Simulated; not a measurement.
# Phonon-limited resistivity of Te2Pt (P-3m1)

Question: is the lattice of Te2Pt (P-3m1) stable, and if so, what are its coupling constant and resistivity?

Calculated with an electronic-structure code; DFT PBE, scalar-relativistic, plane waves, PAW.

### 1. The starting structure

Symmetry: P-3m1, No. 164, trigonal system. Conventional cell: a = 4.010 Å, b = 4.010 Å, c = 5.201 Å, α = 90.00°, β = 90.00°, γ = 120.00°. Te has 3 Pt at 2.66 Å nearest. Pt has 6 Te at 2.66 Å nearest. Farther neighbours and most contacts between anions are not listed.

Structure file:

```cif
data_structure
_symmetry_space_group_name_H-M 'P 1'
_symmetry_Int_Tables_number 1
_cell_length_a 4.0100
_cell_length_b 4.0100
_cell_length_c 5.2010
_cell_angle_alpha 90.000
_cell_angle_beta 90.000
_cell_angle_gamma 120.000
_cell_volume 72.43
loop_
_atom_site_label
_atom_site_type_symbol
_atom_site_fract_x
_atom_site_fract_y
_atom_site_fract_z
_atom_site_occupancy
Te1 Te 0.33333 0.66667 0.25000 1
Te2 Te 0.66667 0.33333 0.75000 1
Pt3 Pt 0.00000 0.00000 0.00000 1
```

### 2. Rough relaxation

Large forces or a large pressure at the start call for a first relaxation with loose thresholds.

File input.yaml:

```yaml
crystal:
  lattice:
    - [4.01, 0.0, 0.0]
    - [-2.005, 3.4727618692, 0.0]
    - [0.0, 0.0, 5.201]
  atoms:
    - { symbol: Te, position: [0.3333333333, 0.6666666667, 0.25] }
    - { symbol: Te, position: [0.6666666667, 0.3333333333, 0.75] }
    - { symbol: Pt, position: [0.0, 0.0, 0.0] }
kpoints:
  mp_grid: { grid: [6, 6, 4] }
hamiltonian:
  xc: pbe
scf:
  occupations: { method: gaussian, width: 0.1 }
output:
  forces: true
  stress: true
  eigenvalues: true
relax:
  adjacent_minimum: "off"
  f_tol: 0.05
  max_steps: 80
  cell: { stress_tol: 0.5 }
```

Command:

```sh
$ dft run input.yaml --threads 8 --pin off --max-ram 16384MiB --backend cpu --events-out ev --progress --plain --runs-dir out
```

Numbers of over 12 decimals in the logs are rounded to 6 here.

What it wrote:

```text
The last accepted step is kept in <dir> (removed where the run ends without a failure and the disk answers)
Engine: dft, aarch64-unknown-linux-gnu
Pseudopotentials: kind: paw
Pseudopotential: Te, paw, valence charge 16, recommended cutoff 420 eV (normal), Te.paw
Pseudopotential: Pt, paw, valence charge 18, recommended cutoff 420 eV (normal), Pt.paw
Functional definition: PBE
  parameter kappa = 0.804
  parameter beta = 0.066725
  exchange = pbe_x(kappa = kappa, mu = beta*pi^2/3)
  correlation = pbe_c(beta = beta)
Crystal: 3 atoms, lattice volume = 72.428 Å³
Basis set: ecut = 420 eV, 1409 PW (Γ), exchange–correlation on 54×54×72 points (8 copies of the dense FFT grid, shifted against one another)
Bands: 30, of which v1, the nominal top of the filled ones, is band 25 counted from 1 (24 counted from 0)
Symmetry: 12 space group operations
Space group: P-3m1 (ITA 164), of the structure as read, at distance tolerance 4.2e-5 Å
k-points: 24 of 144
Non-local potential: Te, projectors of the file, l = 0: 2, l = 1: 2, l = 2: 2, l = 3: 2
Non-local potential: Pt, projectors of the file, l = 0: 3, l = 1: 2, l = 2: 2, l = 3: 1
PAW form: soft (Blöchl's): semilocal exchange-correlation on the pseudo side does not see the compensation charge
PAW one-centre angular grid: Te, 590 points (default); XC on 64 Gauss nodes
PAW one-centre angular grid: Pt, 590 points (default); XC on 64 Gauss nodes
Initial density: superposition of atomic densities (neutral atoms: chi_scale 0, normalization atom), corrected by the library's trained network
Initial wavefunctions: pseudopotential atomic-orbital guess
Functional: x = pbe(κ = 0.804, μ = 0.219515), c = pbe(β = 0.066725)
SCF iter   1: F=—  HF=-26483.951245 eV  |F-HF|=—  |Δ(HF+E_count)|=         —  Δρ=2.76e-3  dr2=5.32e-3  ethr=1.77e-3  ⟨swp⟩=6.2  Hψ=3105  notcnv=0
preconditioner: auto → LDOS  [metal: Δε(μ)=0.084 eV  Ē_g=9.204 eV  σ=0.100 eV  W_gap=0.45  n_scr=22 (ndim 8)  ℏωp=20.5 eV  f_vac=0.015  D(μ)=0.70/eV (n_scr^D=2)  β→1.0]
SCF iter   2: F=—  HF=-26483.952943 eV  |F-HF|=—  |Δ(HF+E_count)|=   1.70e-3  Δρ=2.66e-3  dr2=7.08e-3  ethr=1.06e-5  ⟨swp⟩=2.0  Hψ=1524  notcnv=0  defer=1
SCF iter   3: F=—  HF=-26483.951123 eV  |F-HF|=—  |Δ(HF+E_count)|=   1.82e-3  Δρ=3.73e-4  dr2=1.09e-4  ethr=1.06e-5  ⟨swp⟩=2.0  Hψ=1271  notcnv=0  defer=1
SCF iter   4: F=—  HF=-26483.951099 eV  |F-HF|=—  |Δ(HF+E_count)|=   2.48e-5  Δρ=7.91e-5  dr2=7.85e-6  ethr=2.17e-7  ⟨swp⟩=2.0  Hψ=1273  notcnv=0  defer=1
SCF iter   5: F=—  HF=-26483.951089 eV  |F-HF|=—  |Δ(HF+E_count)|=   9.61e-6  Δρ=2.42e-5  dr2=8.05e-7  ethr=1.57e-8  ⟨swp⟩=2.0  Hψ=1208  notcnv=0  defer=1
SCF iter   6: F=-26483.951089 eV  HF=-26483.951089 eV  |F-HF|=4.00e-10  |Δ(HF+E_count)|=   1.25e-7  Δρ=4.52e-6  dr2=1.80e-8  ethr=2.00e-10  ⟨swp⟩=8.4  Hψ=3236  notcnv=0
SCF 1 converged in 6 iterations: F = -26483.951089 eV  dr2 = 1.80e-8
  greatest PAW one-centre occupation: 1.000 electrons in one spin orbital (limit 2), on the Pt atom at site 2 (counted from 0), in its partial waves of l = 0
relax step   1: F+E_penalty+E_count = -26483.95108887 eV  Δ(F+E_penalty+E_count) = +0.000e0 eV  max|allowed force component| = 1.040e0 eV/Å  Δτ_max = 0.0000 Å  P = +8.630 GPa  Ω = 72.428 Å³  (6 SCF iters, dr2 threshold 1.00e-7 eV, accepted)
Crystal: 3 atoms, lattice volume = 81.150 Å³
Basis set: ecut = 420 eV, 1573 PW (Γ), exchange–correlation on 54×54×72 points (8 copies of the dense FFT grid, shifted against one another)
Initial density: handed on by an earlier stage of this run
Initial wavefunctions: those handed on with the density
iter 1 solved again at ethr=7.70e-4 eV; its pass at ethr=3.10e-3 eV (dr2=3.85e-1 eV) is discarded
SCF iter   1: F=—  HF=-26483.737098 eV  |F-HF|=—  |Δ(HF+E_count)|=         —  Δρ=1.80e-2  dr2=3.87e-1  ethr=7.70e-4  ⟨swp⟩=1.0  Hψ=4343  notcnv=0
preconditioner: auto → LDOS  [metal: Δε(μ)=0.085 eV  Ē_g=8.175 eV  σ=0.100 eV  W_gap=0.42  n_scr=22 (ndim 8)  ℏωp=19.3 eV  f_vac=0.023  D(μ)=1.76/eV (n_scr^D=8)  β→1.0]
SCF iter   2: F=—  HF=-26483.699275 eV  |F-HF|=—  |Δ(HF+E_count)|=   3.78e-2  Δρ=6.65e-3  dr2=4.34e-2  ethr=7.70e-4  ⟨swp⟩=2.2  Hψ=1018  notcnv=0
SCF iter   3: F=—  HF=-26483.694908 eV  |F-HF|=—  |Δ(HF+E_count)|=   4.37e-3  Δρ=1.85e-3  dr2=2.94e-3  ethr=8.68e-5  ⟨swp⟩=2.0  Hψ=1543  notcnv=0
SCF iter   4: F=—  HF=-26483.694421 eV  |F-HF|=—  |Δ(HF+E_count)|=   4.88e-4  Δρ=2.56e-4  dr2=8.98e-5  ethr=5.88e-6  ⟨swp⟩=2.0  Hψ=1267  notcnv=0
SCF iter   5: F=—  HF=-26483.694432 eV  |F-HF|=—  |Δ(HF+E_count)|=   1.14e-5  Δρ=9.74e-5  dr2=9.04e-6  ethr=1.80e-7  ⟨swp⟩=2.0  Hψ=1217  notcnv=0
SCF iter   6: F=-26483.694431 eV  HF=-26483.694431 eV  |F-HF|=5.06e-8  |Δ(HF+E_count)|=   1.16e-6  Δρ=2.03e-5  dr2=2.41e-7  ethr=6.00e-10  ⟨swp⟩=6.6  Hψ=4015  notcnv=0
SCF 2 converged in 6 iterations: F = -26483.694431 eV  dr2 = 2.41e-7
relax step   2: F+E_penalty+E_count = -26483.69443097 eV  Δ(F+E_penalty+E_count) = +2.567e-1 eV  max|allowed force component| = 1.456e0 eV/Å  Δτ_max = 0.1947 Å  P = -7.541 GPa  Ω = 81.150 Å³  energy of the carried Pulay correction = -2.233e-3 eV  (6 SCF iters, dr2 threshold 3.00e-7 eV, rejected (line search))
Crystal: 3 atoms, lattice volume = 77.484 Å³
Basis set: ecut = 420 eV, 1529 PW (Γ), exchange–correlation on 54×54×72 points (8 copies of the dense FFT grid, shifted against one another)
iter 1 solved again at ethr=2.10e-4 eV; its pass at ethr=3.10e-3 eV (dr2=1.05e-1 eV) is discarded
SCF iter   1: F=—  HF=-26484.110762 eV  |F-HF|=—  |Δ(HF+E_count)|=         —  Δρ=1.10e-2  dr2=1.09e-1  ethr=2.10e-4  ⟨swp⟩=1.0  Hψ=3721  notcnv=0
preconditioner: auto → LDOS  [insulator: Δε(μ)=0.230 eV  Ē_g=8.653 eV  σ=0.100 eV  W_gap=0.68  n_scr=22 (ndim 8)  ℏωp=19.8 eV  f_vac=0.015  D(μ)=0.80/eV (n_scr^D=2)  ε∞_Penn≈6.2  β→1.0]
SCF iter   2: F=—  HF=-26484.124711 eV  |F-HF|=—  |Δ(HF+E_count)|=   1.39e-2  Δρ=1.11e-2  dr2=1.70e-1  ethr=2.10e-4  ⟨swp⟩=2.2  Hψ=1424  notcnv=0
SCF iter   3: F=—  HF=-26484.094970 eV  |F-HF|=—  |Δ(HF+E_count)|=   2.97e-2  Δρ=1.10e-3  dr2=6.37e-4  ethr=2.10e-4  ⟨swp⟩=2.0  Hψ=1162  notcnv=0  defer=8
SCF iter   4: F=—  HF=-26484.095129 eV  |F-HF|=—  |Δ(HF+E_count)|=   1.59e-4  Δρ=2.09e-4  dr2=2.59e-5  ethr=1.27e-6  ⟨swp⟩=2.0  Hψ=1272  notcnv=0  defer=9
SCF iter   5: F=—  HF=-26484.095138 eV  |F-HF|=—  |Δ(HF+E_count)|=   8.63e-6  Δρ=5.92e-5  dr2=2.41e-6  ethr=5.18e-8  ⟨swp⟩=2.0  Hψ=1210  notcnv=0  defer=9
SCF iter   6: F=—  HF=-26484.095139 eV  |F-HF|=—  |Δ(HF+E_count)|=   4.88e-7  Δρ=2.27e-5  dr2=4.63e-7  ethr=4.81e-9  ⟨swp⟩=2.0  Hψ=1211  notcnv=0  defer=9
SCF iter   7: F=—  HF=-26484.095139 eV  |F-HF|=—  |Δ(HF+E_count)|=   1.72e-8  Δρ=5.05e-6  dr2=1.76e-8  ethr=9.27e-10  ⟨swp⟩=2.0  Hψ=1208  notcnv=0  defer=9
SCF iter   8: F=-26484.095139 eV  HF=-26484.095139 eV  |F-HF|=4.51e-10  |Δ(HF+E_count)|=   1.09e-8  Δρ=1.01e-6  dr2=5.05e-10  ethr=6.00e-12  ⟨swp⟩=8.0  Hψ=2932  notcnv=0
SCF 3 converged in 8 iterations: F = -26484.095139 eV  dr2 = 5.05e-10
relax step   3: F+E_penalty+E_count = -26484.09513863 eV  Δ(F+E_penalty+E_count) = -1.440e-1 eV  max|allowed force component| = 2.054e-1 eV/Å  Δτ_max = 0.0451 Å  P = -0.859 GPa  Ω = 77.484 Å³  energy of the carried Pulay correction = -1.326e-3 eV  (8 SCF iters, accepted)
[...]
relax step   4: F+E_penalty+E_count = -26484.10016455 eV  Δ(F+E_penalty+E_count) = -5.026e-3 eV  max|allowed force component| = 6.845e-2 eV/Å  Δτ_max = 0.0430 Å  P = -0.353 GPa  Ω = 78.744 Å³  energy of the carried Pulay correction = -1.642e-3 eV  (5 SCF iters, dr2 threshold 3.00e-7 eV, accepted)
[...]
relax step   5: F+E_penalty+E_count = -26484.10263581 eV  Δ(F+E_penalty+E_count) = -2.471e-3 eV  max|allowed force component| = 1.626e-2 eV/Å  Δτ_max = 0.0117 Å  P = +0.053 GPa  Ω = 78.055 Å³  energy of the carried Pulay correction = -1.470e-3 eV  (5 SCF iters, dr2 threshold 3.00e-7 eV, accepted)
Basis set: ecut = 420 eV, 1555 PW (Γ), exchange–correlation on 60×60×80 points (8 copies of the dense FFT grid, shifted against one another)
Initial wavefunctions: pseudopotential atomic-orbital guess (no wavefunctions were taken with the density)
iter 1 solved again at ethr=1.68e-7 eV; its pass at ethr=3.10e-3 eV (dr2=8.39e-5 eV) is discarded
SCF iter   1: F=—  HF=-26484.102610 eV  |F-HF|=—  |Δ(HF+E_count)|=         —  Δρ=3.87e-4  dr2=3.71e-6  ethr=1.68e-7  ⟨swp⟩=3.9  Hψ=4911  notcnv=0
preconditioner: auto → LDOS  [insulator: Δε(μ)=0.180 eV  Ē_g=8.725 eV  σ=0.100 eV  W_gap=0.58  n_scr=22 (ndim 8)  ℏωp=19.7 eV  f_vac=0.020  D(μ)=0.76/eV (n_scr^D=2)  ε∞_Penn≈6.1  β→1.0]
SCF iter   2: F=—  HF=-26484.103898 eV  |F-HF|=—  |Δ(HF+E_count)|=   1.29e-3  Δρ=2.29e-5  dr2=2.62e-7  ethr=7.42e-9  ⟨swp⟩=2.0  Hψ=1321  notcnv=0
SCF iter   3: F=—  HF=-26484.103897 eV  |F-HF|=—  |Δ(HF+E_count)|=   2.94e-7  Δρ=7.83e-6  dr2=6.62e-8  ethr=5.24e-10  ⟨swp⟩=2.0  Hψ=1233  notcnv=0
SCF iter   4: F=—  HF=-26484.103897 eV  |F-HF|=—  |Δ(HF+E_count)|=   1.11e-7  Δρ=2.32e-6  dr2=5.30e-9  ethr=1.32e-10  ⟨swp⟩=2.0  Hψ=1225  notcnv=0
SCF iter   5: F=-26484.103897 eV  HF=-26484.103897 eV  |F-HF|=8.22e-10  |Δ(HF+E_count)|=   5.02e-9  Δρ=1.01e-6  dr2=1.28e-9  ethr=6.00e-12  ⟨swp⟩=6.0  Hψ=2758  notcnv=0
SCF 6 converged in 5 iterations: F = -26484.103897 eV  dr2 = 1.28e-9
relax step   6: F+E_penalty+E_count = -26484.10389750 eV  Δ(F+E_penalty+E_count) = -1.262e-3 eV  max|allowed force component| = 1.632e-2 eV/Å  Δτ_max = 0.0000 Å  P = +0.042 GPa  Ω = 78.055 Å³  stress off target by 1.63e-1 GPa  SCF on the basis re-selected at this cell (its energy is not comparable with the rows above)  (5 SCF iters)
basis re-selected at this cell: Δ(F+E_penalty+E_count) = -1.262e-3 eV, ΔP = -0.011 GPa vs the last step (what re-selecting the basis moved, of the pressure what is left beyond the Pulay correction that the steps carried, after the strain that the cell walked since its last selection, with what the two solves' SCF thresholds leave and, on support functions, any second-order correction that the steps lacked; it is no measure of the basis error at this ecutwfc). The dense FFT grid was sized anew with the basis: this SCF ran on 30×30×40 points, the steps before it on 27×27×36, so part of this shift can come from that change (see relax.cell in the input reference). [rest of the remark cut]
SCF converged after 5 iterations
Free energy (F): -26484.103897 eV
Harris-Foulkes:  -26484.103897 eV  (|F-HF|=8.22e-10)
Internal energy: -26484.100101 eV  (E = F + TS)
E sigma→0 (E₀):  -26484.101999 eV
Entropy (-TS):   -0.003797 eV (-1.266 meV/atom)
Fermi energy:    12.633794 eV
--- Per-component energies (eV) ---
  E_band       = -749.005314
  E_kinetic    = 998.921896
  E_local      = -4745.334926  (includes V_loc(G=0)·N_el)
  E_nonlocal   = -421.574283
  E_hartree    = 2489.910224
  E_xc         = -510.715439
  E_vxc        = -511.620121  (∫ρ·V_xc dr)
  E_paw        = -18779.063358  (= ΣΔE_a)
  E_vpaw       = -1049.216380  (= ΣTr[D̂ρ^β])
  E_aug_tail   = -0.000140  (compensation charges beyond the density's cutoff)
  E_ewald      = -5516.244075
  E_smearing   = -0.003797  (= −TS)
  E_closure    = -0.000000  (closes the sum)
  Σ components = -26484.103897   (vs F -26484.103897, Δ=0.00e0)
--- Forces (eV/Å), atoms counted from 1 ---
  atom   1  Te     0.00000000     0.00000000     0.01632056
  atom   2  Te    -0.00000000    -0.00000000    -0.01632056
  atom   3  Pt    -0.00000000    -0.00000000     0.00000000
  max |Σ_I F_I| component: 8.41e-30 eV/Å
--- Stress (GPa, compression-positive) ---
       -0.017945      -0.000000       0.000000
       -0.000000      -0.017945       0.000000
        0.000000       0.000000       0.162611
  P = ⅓ Tr σ = 0.0422 GPa (0.422 kbar)
--- Band table (eV; the first three rows and the last of 24) ---
  k-point 0: bands = [... 21 lower, 10.0596, 12.1390, 12.1390, 13.7154, 13.7154, 13.8843, 15.5558, 16.5632, ... 1 higher]
  k-point 1: bands = [... 21 lower, 10.1287, 11.8310, 11.8310, 12.5741, 14.2029, 14.2029, 16.0056, 17.4588, ... 1 higher]
  k-point 2: bands = [... 21 lower, 10.4228, 11.1197, 11.5940, 11.5940, 14.6884, 14.6884, 16.7521, 17.7792, ... 1 higher]
  k-point 23: bands = [... 21 lower, 8.8814, 9.2771, 10.0833, 10.0833, 14.7913, 14.7913, 18.1128, 19.1012, ... 1 higher]
--- Relaxed structure (5 steps of the walk, 4 accepted, 1 SCFs on fresh bases) ---
  F+E_penalty+E_count = -26484.10389750 eV   max|allowed force component| = 1.632e-2 eV/Å   (the final SCF, on the basis selected at the relaxed cell)
  cell:  # Å, volume = 78.0545 Å³
    - [4.088807, 0, 0]
    - [-2.044404, 3.541011, 7.222185162693965e-18]
    - [0, 1.0816343430986924e-17, 5.391061]
  atoms:
    - { symbol: Te, position: [0.333333, 0.666667, 0.252660] }
    - { symbol: Te, position: [0.666667, 0.333333, 0.747340] }
    - { symbol: Pt, position: [0, 0, 1.778861476358964e-18] }
```

The job ended after 3.2 s (8 threads of Arm Neoverse V2, shared host; peak memory 0.46 GiB; 20 s of CPU time).

Relaxation path:

| step | energy less that of the first step (eV) | largest force component (eV/Å) | pressure (GPa) | volume (Å³) |
| --- | --- | --- | --- | --- |
| 1 | 0.0000 | 1.0403 | 8.63 | 72.43 |
| 2 | 0.2567 | 1.4560 | -7.54 | 81.15 |
| 3 | -0.1441 | 0.2054 | -0.86 | 77.48 |
| 4 | -0.1491 | 0.0684 | -0.35 | 78.74 |
| 5 | -0.1515 | 0.0163 | 0.05 | 78.05 |
| 6* | -0.1528 | 0.0163 | 0.04 | 78.05 |

Relaxation steps marked * repeat the geometry before them on a plane-wave basis chosen anew for their cell, so energy and pressure can jump there. Relaxation step 2 was tried and not accepted.

The run keeps the 12 symmetry operations that it works with, so distortions that break them were not tested.

```csv
"conventional cell, symmetrised",before,after,change
a (Å),4.010,4.089,+2.0 %
b (Å),4.010,4.089,+2.0 %
c (Å),5.201,5.391,+3.7 %
volume (Å³/atom),24.14,26.02,+7.8 %
```

The atoms that moved most (Å, as changes of fractional coordinates times the final cell):

| atom | dx | dy | dz | length |
| --- | --- | --- | --- | --- |
| Te1 | 0.000 | 0.000 | 0.014 | 0.014 |
| Te2 | 0.000 | 0.000 | -0.014 | 0.014 |

Final coordinates:

```xyz
3
Lattice="4.0888 0.0000 0.0000 -2.0444 3.5410 0.0000 0.0000 0.0000 5.3911" Properties=species:S:1:pos:R:3 pbc="T T T"
Te    0.0000    2.3607    1.3621
Te    2.0444    1.1803    4.0290
Pt    0.0000    0.0000    0.0000
```

This step gave:

| Quantity | Value |
| --- | --- |
| pressure | 0.04224 GPa |
| volume per atom | 26.02 Å³ |
| metallic on mesh | yes |
| gap on the k-mesh | 0 eV |

The largest force is now 0.016 eV/Å and the largest stress component 0.16 GPa.

[end of part 1 of 3]

[Logs are printed without paths, hosts, clocks, repeated set-up lines and the standing remarks that a program may print on its own settings, such as how far it seeks lower states.]

[Hosts, paths, dates, database ids (printed as entryN), source tags and the programs' standing remarks are cut or masked in the printed files.]
